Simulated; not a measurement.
# Charge state −1 of V_F in InF3 (R-3c), part 2 of 2

Aim: the structure, spin and electronic states of V_F in InF3 (R-3c) with charge −1. The model is a cell of 64 host atoms with 1 F taken out.

Plane-wave PAW DFT, PBEsol; relaxation and single points of a defect supercell at fixed charge in a uniform background.

So far: The structure; Relaxing the atoms, PBEsol.

**3. Single point on the relaxed structure**

Level of this step: plane-wave PAW DFT, PBEsol; single point of a charged defect supercell on the structure relaxed with PBEsol.

The relaxed structure is kept and the sampling changed to a 2×2×2 shifted mesh. This run also reports how far each state near the gap is spread.

The sampling is now a 2×2×2 shifted mesh.

The input, qm1.point/input.yaml:

```yaml
crystal:
  checkpoint: "../qm1.relax.run"
  host: checkpoint
total_charge: -1
basis:
  ecutwfc: 420
  xc_grid: 2
hamiltonian:
  xc: pbesol
kpoints:
  mp_grid: { grid: [2, 2, 2], shift: [0.5, 0.5, 0.5] }
scf:
  occupations: { method: fermi_dirac, width: 0.01 }
  max_iter: 80
output:
  forces: true
  eigenvalues: true
  charged_corrections:
    epsilon: [2.34, 2.34, 2.39]
    static_epsilon: [6.02, 6.02, 6.89]
    defect_position: [0.31333, 0.43667, 0.625]
  eigenstates: { localisation: true }
  populations: true
  band_densities: [{ bands: [v1, v1] }, { bands: [c1, c1] }]
  write_density: true
  write_potential: true
  volumetric_format: npy
  elf: true
checkpoint:
  read: "../qm1.relax.run"
  write: "../qm1.point.run"
  compress: false
  write_wavefunctions: false
  write_every: 100000
```

Command:

```
$ dft run input.yaml --threads 4 --pin off --max-ram 7536MiB --backend cpu --events-out ev --progress --plain --runs-dir out
```

Numbers of over 12 decimals in the logs are rounded to 6 here.

The log of the run:

```text
[...]
crystal.checkpoint: the structure is that of <dir>, a `relax` run, at its step 8: its result, under pbesol at a charge of -1 e; 63 atoms read, 0 with a starting moment; crystal.structure_sha256 for this input is
[...]
Crystal: 63 atoms, lattice volume = 974.261 Å³
Basis set: ecut = 420 eV, 19017 PW (Γ), exchange–correlation on 160×160×160 points (8 copies of the dense FFT grid, shifted against one another)
Bands: 332, of which v1, the nominal top of the filled ones, is band 269 counted from 1 (268 counted from 0)
Symmetry: 1 space group operations
[...]
k-points: 4 of 8 (time reversal used)
[...]
Stability of the state it starts from, as read at its close in the unpolarized treatment: not read negative (Ritz values of 1 − χ₀K, real part plus size of imaginary part, from 1.0 to 1.3, by its mixing steps under no symmetry)
[...]
iter 1 solved again at ethr=1.94e-6 eV; its pass at ethr=3.10e-3 eV (dr2=1.04e-2 eV) is discarded
[...]
SCF iter   7: F=-126046.498948 eV  HF=-126046.498948 eV  |F-HF|=7.03e-8  |Δ(HF+E_count)|=   1.55e-7  Δρ=2.73e-6  dr2=7.41e-8  ethr=1.86e-11  ⟨swp⟩=9.5  Hψ=9226  notcnv=0
SCF 1 converged in 7 iterations: F = -126046.498948 eV  dr2 = 7.41e-8
[...]
SCF converged after 7 iterations
Free energy (F): -126046.498948 eV
[...]
Internal energy: -126046.498948 eV  (E = F + TS)
E sigma→0 (E₀):  -126046.498948 eV
Fermi energy:    4.653365 eV
[...]
--- Forces (eV/Å), atoms counted from 1 ---
  atom   1  In     0.00164944     0.01109047     0.00517965
  atom   2  In    -0.00299623    -0.00132708    -0.00026647
  [... 7 atoms left out ...]
  atom  10  In    -0.02153979     0.17710502     0.13736779
  atom  11  F      0.05983003    -0.04201652     0.02156860
  atom  12  F     -0.03045096    -0.04752464     0.01977261
  [... 1 atom left out ...]
  atom  14  F      0.04682452     0.01042232    -0.04624067
  atom  15  F     -0.02519525    -0.00477972    -0.04300686
  [... 2 atoms left out ...]
  atom  18  F     -0.03181597     0.05103139    -0.01328809
  [... 10 atoms left out ...]
  atom  29  F     -0.02164701     0.01238592     0.04261082
  [... 5 atoms left out ...]
  atom  35  F      0.05510667     0.03950344    -0.02750061
  [... 10 atoms left out ...]
  atom  46  F      0.04427049    -0.00532752     0.04860699
  [... 9 atoms left out ...]
  atom  56  In    -0.03100482    -0.15274707    -0.11805021
  [... 7 atoms left out ...]
  max |Σ_I F_I| component: 3.67e-5 eV/Å
[...]
F Makov-Payne    = n/a  (the rows are of the electrons' constant alone; dft place-levels tells what screens the charge)
[...]
--- Band table (eV) ---
[...]
[... further k-points left out ...]
--- Löwdin populations: 63 sites ---
  site symbol       q [e]
     0     In     11.5329
     1     In     11.5286
  [... 7 atoms left out ...]
     9     In     11.9668
    10      F      7.4690
    11      F      7.4666
  [... 1 atom left out ...]
    13      F      7.4690
    14      F      7.4661
  [... 2 atoms left out ...]
    17      F      7.4664
  [... 10 atoms left out ...]
    28      F      7.4660
  [... 5 atoms left out ...]
    34      F      7.4686
  [... 10 atoms left out ...]
    45      F      7.4687
  [... 9 atoms left out ...]
    55     In     11.9697
  [... 7 atoms left out ...]
  spilling = 0.002961 (of n_electrons = 538.000000)
--- Band densities, each state counted as filled ---
  window                                       electrons  max residual (eV)  cut levels
  bands: [v1, v1]                               2.000000            8.4e-10           0
  bands: [c1, c1]                               2.000000             5.2e-5           0
```

Wall time 1.8 min (4 threads of Arm Neoverse V1, shared host); peak memory 5.3 GiB.

Reading the cycles: dr2 is the Hartree energy of the density residual (eV), the measure of convergence; HF is the Harris–Foulkes estimate of the energy, which meets the free energy F at convergence.

Under PBEsol at a 2×2×2 shifted mesh the largest force component on this structure is 0.18 eV/Å, so it isn't at rest in these settings.

From eigenstates.tsv, first k-point; energies on the run's zero. The participation number counts the atoms that a state is spread over, of 63; bands count from 0.

| spin | band | energy (eV) | occupation | participation | largest share on | share |
| --- | --- | --- | --- | --- | --- | --- |
| both | 263 | 0.994 | 2.00 | 2.0 | F55 | 0.70 |
| both | 264 | 1.294 | 2.00 | 2.0 | F13 | 0.70 |
| both | 265 | 1.323 | 2.00 | 2.4 | F13 | 0.62 |
| both | 266 | 1.343 | 2.00 | 2.6 | F52 | 0.60 |
| both | 267 | 1.370 | 2.00 | 1.9 | F52 | 0.72 |
| both | 268 | 3.697 | 2.00 | 6.9 | In56 | 0.26 |
| both | 269 | 5.524 | 0.00 | 52.6 | In56 | 0.04 |
| both | 270 | 6.588 | 0.00 | 46.8 | In10 | 0.05 |
| both | 271 | 6.966 | 0.00 | 20.8 | In10 | 0.13 |
| both | 272 | 7.330 | 0.00 | 34.8 | In24 | 0.08 |
| both | 273 | 7.343 | 0.00 | 32.7 | In1 | 0.08 |

Under PBEsol at the first k-point of a 2×2×2 shifted mesh, the highest filled state is spread over 7 of 63 atoms, and the lowest empty one, 1.83 eV above it, is spread over 53 of 63 atoms.

Valence electrons by atom (Löwdin), nearest atoms first, with the excess over far atoms of the same element, which can also hold differences between inequivalent host sites (the log counts sites from 0):

```
atom  distance from the centre (Å)  electrons  excess
In56                          1.60     11.970   0.439
In10                          1.62     11.967   0.436
 F29                          2.79      7.466  -0.001
 F15                          2.80      7.466   0.000
 F18                          2.84      7.466   0.000
 F12                          2.84      7.467   0.000
 F46                          2.97      7.469   0.002
 F14                          2.97      7.469   0.002
```

Smooth density of the highest filled band in the ac plane at fractional y = 0.437, through the centre, with atoms of F and In within 0.45 Å of it.

Values in Å⁻³, 13 rows by 16 columns, each cell a mean:
```
0.00 0.00 0.00 0.00 0.00 0.00 0.00 0.00 0.00 0.00 0.00 0.00 0.00 0.00 0.00 0.00
0.00 0.00 0.00 0.00 0.00 0.00 0.00 0.00 0.00 0.00 0.00 0.00 0.00 0.00 0.00 0.00
0.00 0.00 0.00 0.01 0.01 0.00 0.00 0.00 0.00 0.00 0.00 0.00 0.00 0.00 0.00 0.00
0.00 0.00 0.01 0.04 0.05 0.04 0.01 0.00 0.00 0.00 0.00 0.00 0.00 0.00 0.00 0.01
0.01 0.03 0.01 0.04 0.10 0.12 0.08 0.03 0.01 0.00 0.00 0.00 0.00 0.01 0.00 0.00
0.00 0.00 0.00 0.01 0.05 0.11 0.09 0.03 0.02 0.00 0.00 0.00 0.00 0.00 0.00 0.00
0.00 0.00 0.00 0.00 0.01 0.03 0.05 0.05 0.02 0.00 0.00 0.00 0.00 0.00 0.00 0.00
0.00 0.00 0.00 0.00 0.00 0.00 0.01 0.01 0.01 0.00 0.00 0.00 0.00 0.00 0.00 0.00
0.00 0.00 0.00 0.00 0.00 0.00 0.00 0.00 0.00 0.00 0.00 0.00 0.00 0.00 0.00 0.00
0.00 0.00 0.00 0.00 0.00 0.00 0.00 0.00 0.00 0.00 0.00 0.00 0.00 0.00 0.00 0.00
0.00 0.00 0.00 0.00 0.00 0.00 0.00 0.00 0.00 0.00 0.00 0.00 0.00 0.00 0.00 0.00
0.00 0.00 0.00 0.00 0.00 0.00 0.00 0.00 0.00 0.00 0.00 0.00 0.00 0.01 0.00 0.00
0.00 0.00 0.00 0.00 0.00 0.00 0.00 0.00 0.00 0.00 0.00 0.00 0.00 0.00 0.00 0.00
```
Columns run along a (11.5 Å), rows up along c (11.5 Å). Atoms in or near the plane, at fractional coordinates: F at (0.31, 0.12), F at (0.07, 0.68), F at (0.82, 0.12), F at (0.81, 0.63), In at (0.46, 0.53).

Smooth density of the lowest empty band in the ac plane at fractional y = 0.437, through the centre, with atoms of F and In within 0.45 Å of it.

Ten even steps from '0' (0.01 × 1e-2 Å⁻³) to '9' (2.28 × 1e-2 Å⁻³), each cell a mean:
```
22222000000000123233210000000012
11111000000000001122210000000000
00000000000000000000000000000000
00000000000000000000000000000000
00000000000000000000000000000000
00000000000000000000000000000000
00000111110000000000000000000000
13100012222110001100000000100000
03410001223332110000000001930010
10000000123332111000000000550022
11100000011232100110000000000022
11221000000122210111000000000022
22221000000001222111000000000012
11111000000000011110000000000000
00000000000000000000000000000000
00000000000000000000000000000000
00000000000000000000000000000000
00000000000000000000000000000000
00000000000000000000000000000000
00000000010000000100000000000110
10000000149401210010000001830122
21000000016810232100000000781133
22210000000000232321000000010023
22321000000000232233200000000023
```
Columns run along a (11.5 Å), rows up along c (11.5 Å). Atoms in or near the plane, at fractional coordinates: F at (0.31, 0.12), F at (0.07, 0.68), F at (0.82, 0.12), F at (0.81, 0.63), In at (0.46, 0.53).

ELF in the ac plane at fractional y = 0.437, through the centre, with atoms of F and In within 0.45 Å of it. It is the smooth field of the valence electrons, not physical close to the nuclei.

Values, 13 rows by 16 columns, each cell a mean:
```
0.14 0.17 0.08 0.16 0.12 0.02 0.03 0.06 0.14 0.17 0.08 0.20 0.14 0.03 0.04 0.06
0.07 0.24 0.18 0.07 0.16 0.04 0.00 0.01 0.05 0.16 0.10 0.11 0.26 0.07 0.00 0.01
0.10 0.06 0.11 0.05 0.03 0.01 0.04 0.18 0.10 0.04 0.05 0.02 0.04 0.02 0.02 0.15
0.73 0.41 0.10 0.23 0.41 0.31 0.10 0.49 0.70 0.33 0.04 0.31 0.57 0.30 0.05 0.48
0.63 0.77 0.35 0.22 0.55 0.57 0.25 0.21 0.58 0.69 0.18 0.31 0.74 0.69 0.30 0.18
0.18 0.35 0.29 0.08 0.39 0.59 0.26 0.09 0.16 0.21 0.10 0.04 0.44 0.73 0.45 0.18
0.16 0.19 0.07 0.05 0.04 0.23 0.25 0.19 0.17 0.13 0.06 0.08 0.03 0.13 0.12 0.12
0.09 0.15 0.07 0.16 0.17 0.02 0.03 0.06 0.09 0.11 0.06 0.17 0.12 0.01 0.01 0.03
0.02 0.11 0.10 0.03 0.10 0.03 0.01 0.02 0.02 0.08 0.08 0.02 0.04 0.01 0.01 0.02
0.34 0.08 0.02 0.10 0.16 0.04 0.05 0.36 0.34 0.08 0.02 0.08 0.14 0.03 0.06 0.37
0.77 0.59 0.09 0.38 0.75 0.58 0.12 0.38 0.78 0.59 0.09 0.38 0.74 0.55 0.10 0.37
0.32 0.54 0.23 0.16 0.68 0.70 0.44 0.15 0.33 0.55 0.24 0.17 0.70 0.69 0.42 0.15
0.14 0.16 0.06 0.02 0.16 0.51 0.37 0.16 0.15 0.17 0.06 0.02 0.19 0.56 0.40 0.17
```
Columns run along a (11.5 Å), rows up along c (11.5 Å). Atoms in or near the plane, at fractional coordinates: F at (0.31, 0.12), F at (0.07, 0.68), F at (0.82, 0.12), F at (0.81, 0.63), In at (0.46, 0.53).

From the caveats of place-levels on the PBEsol run of this state at a 2×2×2 shifted mesh, each cut to its opening words:

- charge −1: its alignment with the host at atomic sites is doubtful: the mean over the far sites moves by -0.0861 eV from their farther parts to their nearer, more than [...]
- charge −1: its displacements don't fall off away from the defect: farther atoms stand 0.088 Å off the host's places

**4. Results**

| Item | Value |
| --- | --- |
| charge | −1 |
| total moment | none, the run has no spin polarisation |
| energy gained in the first finished relaxation of this state as set up | 1.32 eV, from the randomly displaced start |
| largest displacement from the ideal sites | 0.49 Å |
| atoms nearest to the centre | In 1.60, In 1.62, F 2.79, F 2.80, F 2.84, F 2.84 Å |
| correction by place-levels, image charge and alignment (PBEsol) | 0.34 eV |
| highest filled state at the first k-point | spread over 7 of 63 atoms |
| lowest empty state at the first k-point | 1.83 eV above it, spread over 53 of 63 atoms |

In words: At charge −1 the cell relaxes by 1.32 eV from its start (a figure that depends in part on that start) in its first finished relaxation; after the last one (PBEsol) atoms stand up to 0.49 Å from the ideal sites; at the first k-point the highest filled state is spread over 7 of 63 atoms and the lowest empty one lies 1.83 eV above it. place-levels (PBEsol) holds charge −1 at 0 μB, and puts (0/−1) at 3.63 eV (no change of the lowest state) above the valence top, with a gap of 4.17 eV. The energy fell by 1.323 eV from the randomly displaced start; against the sites as typed, In56 ends farthest off, by 0.49 Å, once the mean shift is taken out. Against a neutral run at the same places, place-levels reads the difference in charge as narrow (1.34 Å where it is widest against the cell, wide from 1.54 Å); the carrier so read can be that of either run. What this leaves open: PBEsol makes the gap too small and tends to spread out bound carriers; spin–orbit coupling, which can matter with heavy atoms, is left out; force components of up to 0.18 eV/Å remain in a run at the final settings.

[Logs are printed without paths, hosts, clocks, repeated set-up lines and the standing remarks that a program may print on its own settings, such as how far it seeks lower states.]

[Hosts, paths, dates, database ids (printed as entryN), source tags and the programs' standing remarks are cut or masked in the printed files.]

[A defect's name tells the site on which it was built; relaxed atoms can leave that site.]

[For some hosts the program warned that the k-mesh of the response run may be too coarse for force constants and the static dielectric constant; such warnings are not shown here.]
